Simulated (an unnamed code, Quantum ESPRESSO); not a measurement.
**PtSe2 (Sudovikovite): zone-centre phonons**

Wanted: the vibrations of PtSe2 (Sudovikovite) at Γ, by two programs.

Program: Quantum ESPRESSO 8.0 development, patched. Level of theory: DFT LDA, scalar-relativistic, plane waves, PseudoDojo norm-conserving pseudopotentials. Results are calculated unless marked as measured.

Report form: the programs' logs are mostly left out.

The database entry behind the starting cell has ideal inner coordinates that were not refined, so it need not match the best structure at ambient conditions.

### Step 1. The starting structure

The structure is trigonal, space group P-3m1 (No. 164). Conventional cell: a = 3.724 Å, b = 3.724 Å, c = 5.062 Å, α = 90.00°, β = 90.00°, γ = 120.00°. Nearest to Pt lie 6 Se at 2.49 Å. Se has 3 Pt at 2.49 Å nearest. Farther neighbours and most contacts between anions are not listed.

### Step 2. A first look

A cheap run with smearing and empty bands tells whether the crystal has a gap, which decides between fixed occupations and smearing later on.

probe.in reads:

```
&CONTROL
  calculation = 'scf'
  prefix      = 'x'
  outdir      = './tmp'
  pseudo_dir  = './pseudo'
  tprnfor     = .true.
  tstress     = .true.
  verbosity   = 'high'
/
&SYSTEM
  ibrav       = 0
  nat         = 3
  ntyp        = 2
  ecutwfc     = 86.0
  occupations = 'smearing'
  smearing    = 'gaussian'
  degauss     = 0.01
/
&ELECTRONS
  conv_thr         = 1.0d-07
  mixing_beta      = 0.7
  electron_maxstep = 100
/
ATOMIC_SPECIES
 Pt    195.0840  Pt.upf
 Se     78.9710  Se.upf
CELL_PARAMETERS angstrom
     3.724000000    0.000000000    0.000000000
    -1.862000000    3.225078600    0.000000000
     0.000000000    0.000000000    5.062000000
ATOMIC_POSITIONS crystal
 Pt     0.000000000   0.000000000   0.000000000
 Se     0.333333330   0.666666670   0.250000000
 Se     0.666666670   0.333333330   0.750000000
K_POINTS automatic
 6 6 4 0 0 0
```

Run with:

```bash
OMP_NUM_THREADS=1 mpirun -n 8 pw.x -nk 8 -in probe.in > probe.out
```

Read from the output:

```
volume per atom   : 20.27 Å³
pressure          : -0.5903 GPa
gap on the k-mesh : 0 eV
```

No gap opens on this mesh, so smearing is kept; the start stands at -0.59 GPa.

### Step 3. Relaxing the cell and atoms

The relaxation runs at a cutoff a fifth above that of the response, since stress converges more slowly with the basis than frequencies do. Forces and stress are brought to rest with tight thresholds.

relax.in reads:

```
&CONTROL
  calculation   = 'vc-relax'
  prefix        = 'x'
  outdir        = './tmp'
  pseudo_dir    = './pseudo'
  tprnfor       = .true.
  tstress       = .true.
  forc_conv_thr = 2.0d-05
  etot_conv_thr = 1.0d-07
  nstep         = 40
/
&SYSTEM
  ibrav       = 0
  nat         = 3
  ntyp        = 2
  ecutwfc     = 103
  occupations = 'smearing'
  smearing    = 'mv'
  degauss     = 0.02
/
&ELECTRONS
  conv_thr         = 1.0d-11
  mixing_beta      = 0.7
  electron_maxstep = 100
/
&IONS
/
&CELL
  press_conv_thr = 0.2
/
ATOMIC_SPECIES
 Pt    195.0840  Pt.upf
 Se     78.9710  Se.upf
CELL_PARAMETERS angstrom
     3.724000000    0.000000000    0.000000000
    -1.862000000    3.225078600    0.000000000
     0.000000000    0.000000000    5.062000000
ATOMIC_POSITIONS crystal
 Pt     0.000000000   0.000000000   0.000000000
 Se     0.333333330   0.666666670   0.250000000
 Se     0.666666670   0.333333330   0.750000000
K_POINTS automatic
 12 12 8 0 0 0
```

Run with:

```bash
OMP_NUM_THREADS=1 mpirun -n 8 pw.x -nk 8 -in relax.in > relax.out
```

The steps of the relaxation:

```
step  energy less that of the first step (eV)  largest force (eV/Å)  pressure (GPa)  volume (Å³)
   1                                   0.0000                0.1522           -0.59        60.80
   2                                  -0.0022                0.1565           -0.46        60.61
   3                                  -0.0047                0.1515           -0.41        60.44
   4                                  -0.0083                0.1420           -0.37        60.21
   5                                  -0.0133                0.1273           -0.32        59.87
   6                                  -0.0200                0.1046           -0.23        59.37
   7                                  -0.0279                0.0668           -0.07        58.64
   8                                  -0.0335                0.0051            0.21        57.60
   9                                  -0.0336                0.0226            0.11        57.54
  10                                  -0.0337                0.0257           -0.01        57.58
  11                                  -0.0338                0.0164           -0.07        57.62
  12                                  -0.0338                0.0050           -0.04        57.63
  13                                  -0.0338                0.0005           -0.01        57.62
  14                                  -0.0338                0.0000            0.00        57.62
  15                                  -0.0336                0.0000            0.00        57.62
```

```
conventional cell, symmetrised  before  after  change
                         a (Å)   3.724  3.742  +0.5 %
                         b (Å)   3.724  3.742  +0.5 %
                         c (Å)   5.062  4.753  -6.1 %
              volume (Å³/atom)   20.27  19.21  -5.2 %
```

The atoms that moved most (Å, as changes of fractional coordinates times the final cell):

```
atom     dx     dy      dz  length
 Se2  0.000  0.000   0.071   0.071
 Se3  0.000  0.000  -0.071   0.071
```

Final coordinates:

```xyz
3
Lattice="3.7416 0.0000 0.0000 -1.8708 3.2403 0.0000 0.0000 0.0000 4.7526" Properties=species:S:1:pos:R:3 pbc="T T T"
Pt    0.0000    0.0000    0.0000
Se    0.0000    2.1602    1.2590
Se    1.8708    1.0801    3.4936
```

The last row of the table of steps is pw.x's closing run on a basis chosen anew for the final cell, so its energy can jump.

Numbers from this step:

```
volume per atom : 19.21 Å³
pressure        : -0.002667 GPa
```

The volume changes by -5.2 % from the cell with which this run began.

### Step 4. Self-consistent run for the response

Perturbation theory inherits every error of the wavefunctions, so the threshold is set near the limit of the arithmetic. Smearing stays on, as the first look found no gap above 0.3 eV.

scf.in reads:

```
&CONTROL
  calculation = 'scf'
  prefix      = 'x'
  outdir      = './tmp'
  pseudo_dir  = './pseudo'
  tprnfor     = .true.
  tstress     = .true.
/
&SYSTEM
  ibrav       = 0
  nat         = 3
  ntyp        = 2
  ecutwfc     = 86.0
  occupations = 'smearing'
  smearing    = 'mv'
  degauss     = 0.02
/
&ELECTRONS
  conv_thr         = 1.0d-12
  mixing_beta      = 0.7
  electron_maxstep = 100
/
ATOMIC_SPECIES
 Pt    195.0840  Pt.upf
 Se     78.9710  Se.upf
CELL_PARAMETERS angstrom
     3.741613269    0.000000000    0.000000000
    -1.870806634    3.240332142    0.000000000
     0.000000000    0.000000000    4.752560993
ATOMIC_POSITIONS crystal
 Pt     0.000000000   0.000000000   0.000000000
 Se     0.333333333   0.666666667   0.264901128
 Se     0.666666667   0.333333333   0.735098872
K_POINTS automatic
 12 12 8 0 0 0
```

Run with:

```bash
OMP_NUM_THREADS=1 mpirun -n 8 pw.x -nk 8 -in scf.in > scf.out
```

Read from the output:

- pressure: -0.004333 GPa

The cell stands at -0.0043 GPa, close enough for phonons.

### Step 5. Zone-centre response

At q = 0 one unit cell holds all displacements; symmetry groups them into irreducible representations that are solved one by one. With smeared occupations no response to a homogeneous field can be asked.

ph.in reads:

```
phonons
&INPUTPH
  prefix       = 'x'
  outdir       = './tmp'
  fildyn       = 'g.dyn'
  tr2_ph       = 1.0d-18
  alpha_mix(1) = 0.4
  nmix_ph      = 8
/
0.000000000000 0.000000000000 0.000000000000
```

Run with:

```bash
OMP_NUM_THREADS=1 mpirun -n 8 ph.x -nk 8 -in ph.in > ph.out
```

Read from the output:

- largest acoustic frequency at the zone centre before the sum rule: -1.85 cm⁻¹
- highest optical zone-centre mode (no LO-TO term): 220.0 cm⁻¹
- lowest optical zone-centre mode: 162.9 cm⁻¹

The acoustic modes at Γ come out as far as 1.9 cm⁻¹ from zero, where they should vanish, a small numerical error.

### Step 6. Zone-centre analysis

A rigid shift of the crystal must cost nothing, but grids and finite bases break this; the acoustic sum rule is imposed before the matrix is diagonalised again.

dynmat.in reads:

```
&INPUT
  fildyn = 'g.dyn'
  asr    = 'crystal'
  fileig = 'dynmat.eig'
/
```

Run with:

```bash
dynmat.x -in dynmat.in > dynmat.out
```

Unit eigenvectors of the mass-weighted matrix after the sum rule; no LO-TO term. The modes at Γ (shares of kinetic energy by element, %):

```
mode  frequency (cm⁻¹)  Pt %  Se %
   1               0.0    55    45
   2               0.0    55    45
   3               0.0    55    45
   4             162.9     0   100
   5             162.9     0   100
   6             206.5     0   100
   7             218.5    45    55
   8             218.5    45    55
   9             220.0    45    55
```

Displacements in mode 5 (162.9 cm⁻¹), the largest set to 1:
```
Pt1  0.00  0.00  0.00
Se2  1.00  0.35  0.00
Se3 -1.00 -0.35  0.00
```

Displacements in mode 9 (220.0 cm⁻¹), the largest set to 1:
```
Pt1  0.00  0.00  0.81
Se2  0.00  0.00 -1.00
Se3  0.00  0.00 -1.00
```

The rule moves no optical mode by more than 0.1 cm⁻¹.

### Step 7. Sum rules set otherwise (asr no)

Without the rule the raw error of the acoustic modes shows.

dynmat.in reads:

```
&INPUT
  fildyn = 'g.dyn'
  asr    = 'no'
  fileig = 'dynmat.eig'
/
```

Run with:

```bash
dynmat.x -in dynmat.in > dynmat.out
```

Zone-centre frequencies as printed; negative means imaginary. Modes:

```
mode  frequency (cm⁻¹)
   1             -1.85
   2             -1.85
   3             -1.84
   4             162.9
   5             162.9
   6             206.5
   7             218.5
   8             218.5
   9               220
```

Against the first rule no mode moves by more than 1.9 cm⁻¹.

### Step 8. Sum rules set otherwise (asr simple)

The rule can be imposed in more than one way; the choices should agree where the raw error is small.

dynmat.in reads:

```
&INPUT
  fildyn = 'g.dyn'
  asr    = 'simple'
  fileig = 'dynmat.eig'
/
```

Run with:

```bash
dynmat.x -in dynmat.in > dynmat.out
```

Zone-centre frequencies as printed; negative means imaginary. Modes:

```
mode  frequency (cm⁻¹)
   1                 0
   2                 0
   3                 0
   4             162.9
   5             162.9
   6             206.6
   7             218.5
   8             218.5
   9               220
```

Against the first rule no mode moves by more than 0.1 cm⁻¹.

### Step 9. Cross-check with the unnamed code

A second program on the same cell, potentials, cutoff and meshes tests the implementation of the phonon response, not its convergence. Its k mesh is centred on Γ.

This step: DFT LDA, scalar-relativistic, plane waves, PseudoDojo norm-conserving pseudopotentials (unnamed code).

input.yaml reads:

```yaml
crystal:
  lattice:
    - [3.7416132688, 0.0, 0.0]
    - [-1.8708066341, 3.2403321421, 0.0]
    - [0.0, 0.0, 4.752560993]
  atoms:
    - { symbol: Pt, position: [0.0, 0.0, 0.0] }
    - { symbol: Se, position: [0.3333333333, 0.6666666667, 0.2649011279] }
    - { symbol: Se, position: [0.6666666667, 0.3333333333, 0.7350988721] }
kpoints:
  mp_grid: { grid: [12, 12, 8] }
hamiltonian:
  xc: lda
  pseudopotentials: { kind: nc, accuracy: standard }
scf:
  occupations: { method: cold, width: 0.27211 }
output:
  eigenvalues: true
basis:
  ecutwfc: 1170.09
phonons:
  method: dfpt
```

Run with:

```bash
dft run input.yaml --threads 8 --pin off --max-ram 32768MiB --backend cpu --events-out ev --progress --plain --runs-dir out
```

Wall time 1.9 min (8 threads); peak memory 5.8 GiB; 15 min of CPU time.

This step gave:

| Quantity | Value |
| --- | --- |
| sum-rule residual before enforcement | 8.18e-5 eV/Å² |
| highest optical zone-centre mode (no LO-TO term) | 220.1 cm⁻¹ |

### Step 10. Side by side: QE PseudoDojo and the unnamed code, PseudoDojo

Numbers from this step:

| Quantity | Value |
| --- | --- |
| root-mean-square difference | 0.01 cm⁻¹ |
| largest difference | 0.01 cm⁻¹ |

Frequencies side by side, by row:

```
q (reciprocal lattice)  mode  QE PseudoDojo (cm⁻¹)  unnamed, PseudoDojo (cm⁻¹)
                 0 0 0     1                     0                          0
                 0 0 0     2                     0                          0
                 0 0 0     3                     0                          0
                 0 0 0     4                 162.9                      162.9
                 0 0 0     5                 162.9                      162.9
                 0 0 0     6                 206.5                      206.5
                 0 0 0     7                 218.5                      218.5
                 0 0 0     8                 218.5                      218.5
                 0 0 0     9                   220                      220.1
```

At the zone centre the largest difference (acoustic modes at Γ apart) is 0.005 % of the highest mode.

### Step 11. Outcome

| Property | Result |
| --- | --- |
| space group after relaxation | P-3m1 |
| volume per atom | 19.2 Å³ |
| highest optical zone-centre mode (no LO-TO term) | 220.0 cm⁻¹ |
| lowest optical zone-centre mode | 162.9 cm⁻¹ |
| imaginary optical modes at the zone centre (no q mesh in this session) | none |
| largest difference from the unnamed code, PseudoDojo | 0.01 cm⁻¹ |

What this shows: At the LDA level the optical modes of PtSe2 (Sudovikovite) at the zone centre run from 163 to 220 cm⁻¹. Of the 6 optical modes, 3 are Raman active alone and 3 are infrared active alone; inversion symmetry keeps the two sets apart. QE PseudoDojo and the unnamed code, PseudoDojo agree to 0.01 cm⁻¹ (0.005 % of the highest mode compared) on all solved modes but the acoustic ones at Γ, without the LO-TO term. These are harmonic frequencies at zero temperature: anharmonic shifts and linewidths and thermal expansion are left out. Spin-orbit coupling is left out, which can matter for the heavy elements here. In a metal the frequencies hang on the k mesh and the smearing, most of all near Kohn anomalies. The build is a development version in which the Raman tensors of release 7.5 are mended; dynmat.x leaves out the electro-optic term of LO lines.

[Host names and launcher messages were left out of these logs when they were recorded.]

[Logs are printed without paths, hosts, clocks, repeated set-up lines and the standing remarks that a program may print on its own settings, such as how far it seeks lower states.]

[Hosts, paths, dates, database ids (printed as entryN), source tags and the programs' standing remarks are cut or masked in the printed files.]
